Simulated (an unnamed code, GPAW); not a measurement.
**Optical spectrum of Cu3SeI (model structure), level by level**

Aim: to see which settings the spectrum of Cu3SeI (model structure) depends on. The structure is a model built here, which may or may not match a known phase. It was built so: All Ag replaced by Cu and S replaced by Se in the R3 structure of Ag3SI. The cell is first relaxed with the unnamed code.

Main program and level: GPAW 26.7.0; DFT, PBE, plane-wave PAW (GPAW data sets), scalar-relativistic, RPA, optical limit.

Most raw output is cut from this account.

## Step 1: Starting point

The structure is trigonal, space group R3 (No. 146). Conventional cell: a = 6.664 Å, b = 6.664 Å, c = 8.162 Å, α = 90.00°, β = 90.00°, γ = 120.00°. Nearest to I lie 6 Cu at 2.93 to 3.06 Å. Nearest to Se lie 6 Cu at 2.44 to 2.46 Å. Nearest to Cu lie 2 Se at 2.44 to 2.46 Å and 4 Cu at 2.92 to 3.01 Å and 2 I at 2.93 to 3.06 Å. All Ag replaced by Cu and S replaced by Se in the R3 structure of Ag3SI. Farther neighbours and most contacts between anions are not listed.

## Step 2: Relaxation

Spectra hang on bond lengths, so the cell is first brought to its minimum.

This step: DFT, PBE, plane-wave PAW, default files, scalar-relativistic, relaxation (unnamed code).

The input, input.yaml:

```yaml
crystal:
  lattice:
    - [3.3322015189, 1.9238474423, 2.7207311512]
    - [-3.3322015189, 1.9238474423, 2.7207311512]
    - [0.0, -3.8476948896, 2.7207311476]
  atoms:
    - { symbol: I, position: [0.5, 0.5, 0.5] }
    - { symbol: Se, position: [0.0319, 0.0319, 0.0319] }
    - { symbol: Cu, position: [0.8895, 0.0175, 0.53] }
    - { symbol: Cu, position: [0.0175, 0.53, 0.8895] }
    - { symbol: Cu, position: [0.53, 0.8895, 0.0175] }
kpoints:
  mp_grid: { grid: [5, 5, 5] }
scf:
  occupations: { method: fermi_dirac, width: 0.05 }
hamiltonian:
  xc: pbe
output:
  forces: true
  stress: true
relax:
  f_tol: 0.02
  max_steps: 50
  cell: {}
```

Started as:

```console
$ dft run input.yaml --threads 1 --pin off --max-ram 4096MiB --backend cpu --events-out ev --progress --plain --runs-dir out
```

Wall time 61 s (1 thread of Intel Xeon 6975P-C (Granite Rapids), shared host); peak memory 0.45 GiB.

Relaxation path:

```
step  energy less that of the first step (eV)  largest force component (eV/Å)  pressure (GPa)  volume (Å³)
   1                                   0.0000                          0.3830           -2.22       104.65
   2                                  -0.1883                          0.3452           -0.55        99.74
   3                                  -0.2870                          0.1265            1.47        94.75
   4                                  -0.3007                          0.0520           -0.67        98.13
   5                                  -0.3026                          0.0786           -0.19        97.77
   6                                  -0.3051                          0.0445           -0.05        97.11
   7                                  -0.3055                          0.0183            0.02        97.07
   8                                  -0.3055                          0.0124           -0.02        97.09
  9*                                  -0.3021                          0.0121            0.00        97.09
```

Relaxation steps marked * repeat the geometry before them on a plane-wave basis chosen anew for their cell, so energy and pressure can jump there.

The run keeps the 3 symmetry operations that it works with, so distortions that break them were not tested.

```
conventional cell, symmetrised  before  after  change
                         a (Å)   6.664  6.446  -3.3 %
                         b (Å)   6.664  6.446  -3.3 %
                         c (Å)   8.162  8.095  -0.8 %
              volume (Å³/atom)   20.93  19.42  -7.2 %
```

The atoms that moved most (Å, as changes of fractional coordinates times the final cell):

```
atom      dx      dy      dz  length
 Cu3  -0.148  -0.179  -0.067   0.242
 Cu5   0.229  -0.039  -0.067   0.242
 Cu4  -0.081   0.218  -0.067   0.242
 Se2   0.000   0.000   0.187   0.187
  I1   0.000   0.000   0.014   0.014
```

The relaxed structure:

```
I Se Cu
1.0
     3.22284    1.86071    2.69837
    -3.22284    1.86071    2.69837
     0.00000   -3.72142    2.69837
I Se Cu
1 1 3
Direct
  0.50175 0.50175 0.50175
  0.05504 0.05504 0.05504
  0.84215 0.01618 0.55378
  0.01618 0.55378 0.84215
  0.55378 0.84215 0.01618
```

The relaxation ends with a largest force component of 0.012 eV/Å and a pressure of 0.00 GPa.

## Step 3: Ground state

First the ground state: is it a metal or has it a gap?

This step: DFT, PBE, plane-wave PAW (GPAW data sets), scalar-relativistic, ground state (GPAW 26.7.0).

The input, gs.py:

```python
from ase import Atoms
from ase.dft.bandgap import bandgap
from gpaw import GPAW, PW, FermiDirac

atoms = Atoms(['I', 'Se', 'Cu', 'Cu', 'Cu'],
              cell=[[3.222843269498, 1.860709427529, 2.698367413920],
                    [-3.222843269498, 1.860709427529, 2.698367413920],
                    [0.000000000000, -3.721418860074, 2.698367410461]],
              scaled_positions=[[0.501749332200, 0.501749332200, 0.501749332200],
                                [0.055036963300, 0.055036963300, 0.055036963300],
                                [0.842146438300, 0.016182691700, 0.553784574600],
                                [0.016182691700, 0.553784574600, 0.842146438300],
                                [0.553784574600, 0.842146438300, 0.016182691700]],
              pbc=[True, True, True])
atoms.calc = GPAW(mode=PW(450), xc='PBE', kpts={'size': (5, 5, 5), 'gamma': True},
                  occupations=FermiDirac(0.05), maxiter=150, txt='gs.txt')
print('energy (eV)', atoms.get_potential_energy())
print('Fermi level (eV)', atoms.calc.get_fermi_level())
print('valence electrons', atoms.calc.get_number_of_electrons())
print('gap (eV)', bandgap(atoms.calc, output=None)[0])
print('direct gap (eV)', bandgap(atoms.calc, direct=True, output=None)[0])
atoms.calc.write('gs.gpw')
```

Started as:

```console
$ OMP_NUM_THREADS=1 python gs.py
```

Read-outs, printed or worked out from the files:

| Item | Value |
| --- | --- |
| energy | -15.94 eV |
| Fermi energy | 6.583 eV |
| gap on the k-mesh | 0.6418 eV |
| direct gap on the mesh | 0.8354 eV |
| electrons | 46 |

There is a gap, 0.64 eV on this mesh (points off the mesh can give less), so no carriers' term is needed.

## Step 4: Bands for the response

The response needs many more empty bands than the density does.

This step: DFT, PBE, plane-wave PAW (GPAW data sets), scalar-relativistic, bands at fixed density (GPAW 26.7.0).

The input, nscf.py:

```python
from ase.dft.bandgap import bandgap
from gpaw import GPAW, FermiDirac

calc = GPAW('gs.gpw').fixed_density(kpts={'size': (6, 6, 6), 'gamma': True}, nbands=62, convergence={'bands': 56},
                                    occupations=FermiDirac(0.001), txt='nscf.txt')
print('gap (eV)', bandgap(calc, output=None)[0])
print('direct gap (eV)', bandgap(calc, direct=True, output=None)[0])
print('top band over the Fermi level (eV)', min(calc.get_eigenvalues(kpt=k)[55] for k in range(len(calc.get_ibz_k_points()))) - calc.get_fermi_level())
calc.write('full.gpw', mode='all')
```

Started as:

```console
$ OMP_NUM_THREADS=1 python nscf.py
```

This step gave:

```
gap on the k-mesh : 0.6409 eV
```

## Step 5: Dielectric function, RPA

Local fields let the induced charge screen the field inside the cell, which as a rule lowers ε, most along directions where the density is uneven.

This step: DFT, PBE, plane-wave PAW (GPAW data sets), scalar-relativistic, RPA, optical limit (GPAW 26.7.0).

The input, df.py:

```python
from gpaw.response.df import DielectricFunction

df = DielectricFunction('full.gpw', frequencies={'type': 'nonlinear', 'domega0': 0.03, 'omega2': 8},
                        ecut=30,
                        eta=0.2,
                        nbands=56,
                        txt='df.txt')
for direction in ['x', 'z']:
    df.get_dielectric_function(xc='RPA', direction=direction, filename=f'df_{direction}.csv')
```

Started as:

```console
$ OMP_NUM_THREADS=1 python df.py
```

Numbers from this step:

```
electronic dielectric constant ε∞, mean over x, y and z (by symmetry where fewer were run) : 11.93
```

Sum at mesh points, not converged in k; values under the direct gap are tails of Lorentzian lines. Im ε against photon energy; read off at these points:

```
photon energy (eV)  E ∥ x  E ∥ z
              0.00      0      0
              0.50  0.516  0.796
              1.00   1.62   2.27
              1.50   4.90   4.29
              2.00   5.67   7.68
              2.50   7.65   12.6
              2.78   9.89   13.6
              3.00   10.8   11.7
              3.14   11.0   10.5
              3.50   10.4   7.95
              4.00   10.4   7.48
              4.50   8.97   7.10
              5.00   7.60   7.30
              5.50   7.47   7.70
              6.00   6.58   8.69
              6.50   5.93   6.70
              7.00   4.92   5.45
              7.50   4.08   4.14
              8.00   4.00   3.74
              8.50   3.41   3.09
              9.00   3.24   2.87
              9.50   2.81   2.61
             10.00   2.48   2.22
             10.50   2.06   2.00
             11.00   1.82   1.79
             11.50   1.54   1.67
             12.00   1.43   1.50
             12.50   1.35   1.32
             13.00   1.15   1.14
             13.50   1.05   1.01
             14.00  0.971  0.937
             14.50  0.882  0.854
             15.00  0.795  0.794
             15.50  0.744  0.708
             16.00  0.690  0.700
             16.50  0.664  0.623
             17.00  0.629  0.610
             17.50  0.545  0.588
             18.00  0.510  0.581
             18.50  0.492  0.500
             19.00  0.483  0.489
             19.50  0.467  0.486
             20.00  0.446  0.459
             20.50  0.418  0.434
             21.00  0.396  0.428
             21.50  0.375  0.406
```

The Im ε (E ∥ x) has its highest peak at 3.14 eV. 

## Step 6: Bootstrap kernel with scissors of 1.5 eV

The bootstrap kernel takes its long-range strength from the dielectric function itself, with no typed parameter.

This step: DFT, PBE, plane-wave PAW (GPAW data sets), scalar-relativistic, linear-response TDDFT with the bootstrap kernel, optical limit (GPAW 26.7.0).

The input, df.py:

```python
from gpaw.response.df import DielectricFunction

df = DielectricFunction('full.gpw', frequencies={'type': 'nonlinear', 'domega0': 0.03, 'omega2': 8},
                        ecut=30,
                        eta=0.2,
                        nbands=56,
                        eshift=1.5,
                        txt='df.txt')
for direction in ['x']:
    df.get_dielectric_function(xc='Bootstrap', direction=direction, filename=f'df_{direction}.csv')
```

Started as:

```console
$ OMP_NUM_THREADS=1 python df.py
```

Read-outs, printed or worked out from the files:

| Item | Value |
| --- | --- |
| electronic dielectric constant ε∞ along x | 9.143 |

The sum runs over mesh points 0.23 Å⁻¹ apart with no interpolation, so peaks are partly noise of the mesh and static values carry its error.

The runs together. The Im ε by photon energy; read off at these points:

```
photon energy (eV)  base run  bootstrap kernel with scissors of 1.5 eV
               0.0         0                                         0
               1.0      1.62                                     0.192
               2.0      5.67                                     0.920
               3.0      10.8                                      7.03
               3.1      11.0                                      8.19
               4.0      10.4                                      10.1
               4.5      8.97                                      13.0
               5.0      7.60                                      11.4
               6.0      6.58                                      8.93
               7.0      4.92                                      7.27
               8.0      4.00                                      5.56
               9.0      3.24                                      3.89
              10.0      2.48                                      3.24
              11.0      1.82                                      2.66
              12.0      1.43                                      1.96
              13.0      1.15                                      1.49
              14.0     0.971                                      1.30
              15.0     0.795                                      1.02
              16.0     0.690                                     0.862
              17.0     0.629                                     0.732
              18.0     0.510                                     0.656
              19.0     0.483                                     0.540
              20.0     0.446                                     0.490
              21.0     0.396                                     0.466
```

ε∞ along x goes from 11.6 to 9.14. Kernel and scissors change together here, so their effects are mixed.

## Step 7: ALDA kernel

The adiabatic LDA kernel adds short-range exchange and correlation to the response; in crystals it binds no excitons.

This step: DFT, PBE, plane-wave PAW (GPAW data sets), scalar-relativistic, linear-response TDDFT with the ALDA kernel, optical limit (GPAW 26.7.0).

The input, df.py:

```python
from gpaw.response.df import DielectricFunction

df = DielectricFunction('full.gpw', frequencies={'type': 'nonlinear', 'domega0': 0.03, 'omega2': 8},
                        ecut=30,
                        eta=0.2,
                        nbands=56,
                        txt='df.txt')
for direction in ['x']:
    df.get_dielectric_function(xc='ALDA', direction=direction, filename=f'df_{direction}.csv')
```

Started as:

```console
$ OMP_NUM_THREADS=1 python df.py
```

Numbers from this step:

| Item | Value |
| --- | --- |
| electronic dielectric constant ε∞ along x | 11.75 |

The runs together. Table of Im ε by photon energy; read off at these points:

```
photon energy (eV)  base run  ALDA kernel
              0.00         0            0
              0.50     0.516        0.519
              1.00      1.62         1.63
              1.50      4.90         4.94
              2.00      5.67         5.69
              2.50      7.65         7.70
              3.00      10.8         10.9
              3.14      11.0         11.1
              3.50      10.4         10.5
              4.00      10.4         10.5
              4.50      8.97         9.14
              5.00      7.60         7.76
              5.50      7.47         7.67
              6.00      6.58         6.80
              6.50      5.93         6.13
              7.00      4.92         5.06
              7.50      4.08         4.24
              8.00      4.00         4.14
              8.50      3.41         3.54
              9.00      3.24         3.34
              9.50      2.81         2.87
             10.00      2.48         2.52
             10.50      2.06         2.09
             11.00      1.82         1.84
             11.50      1.54         1.56
             12.00      1.43         1.45
             12.50      1.35         1.37
             13.00      1.15         1.15
             13.50      1.05         1.06
             14.00     0.971        0.976
             14.50     0.882        0.889
             15.00     0.795        0.803
             15.50     0.744        0.756
             16.00     0.690        0.702
             16.50     0.664        0.681
             17.00     0.629        0.635
             17.50     0.545        0.555
             18.00     0.510        0.527
             18.50     0.492        0.505
             19.00     0.483        0.500
             19.50     0.467        0.478
             20.00     0.446        0.448
             20.50     0.418        0.419
             21.00     0.396        0.395
             21.50     0.375        0.374
```

ε∞ along x goes from 11.6 to 11.8.

## Step 8: Fewer bands

Transitions reach only as high as the empty bands summed, and the bands left out also lower the static response.

This step: DFT, PBE, plane-wave PAW (GPAW data sets), scalar-relativistic, RPA, optical limit (GPAW 26.7.0).

The input, df.py:

```python
from gpaw.response.df import DielectricFunction

df = DielectricFunction('full.gpw', frequencies={'type': 'nonlinear', 'domega0': 0.03, 'omega2': 8},
                        ecut=30,
                        eta=0.2,
                        nbands=34,
                        txt='df.txt')
for direction in ['x']:
    df.get_dielectric_function(xc='RPA', direction=direction, filename=f'df_{direction}.csv')
```

Started as:

```console
$ OMP_NUM_THREADS=1 python df.py
```

Numbers from this step:

| Quantity | Value |
| --- | --- |
| electronic dielectric constant ε∞ along x | 11.44 |

[end of part 1 of 2]

[Machine, clock and banner lines and Python warnings are left out of the logs.]

[Logs are printed without paths, hosts, clocks, repeated set-up lines and the standing remarks that a program may print on its own settings, such as how far it seeks lower states.]

[Hosts, paths, dates, database ids (printed as entryN), source tags and the programs' standing remarks are cut or masked in the printed files.]
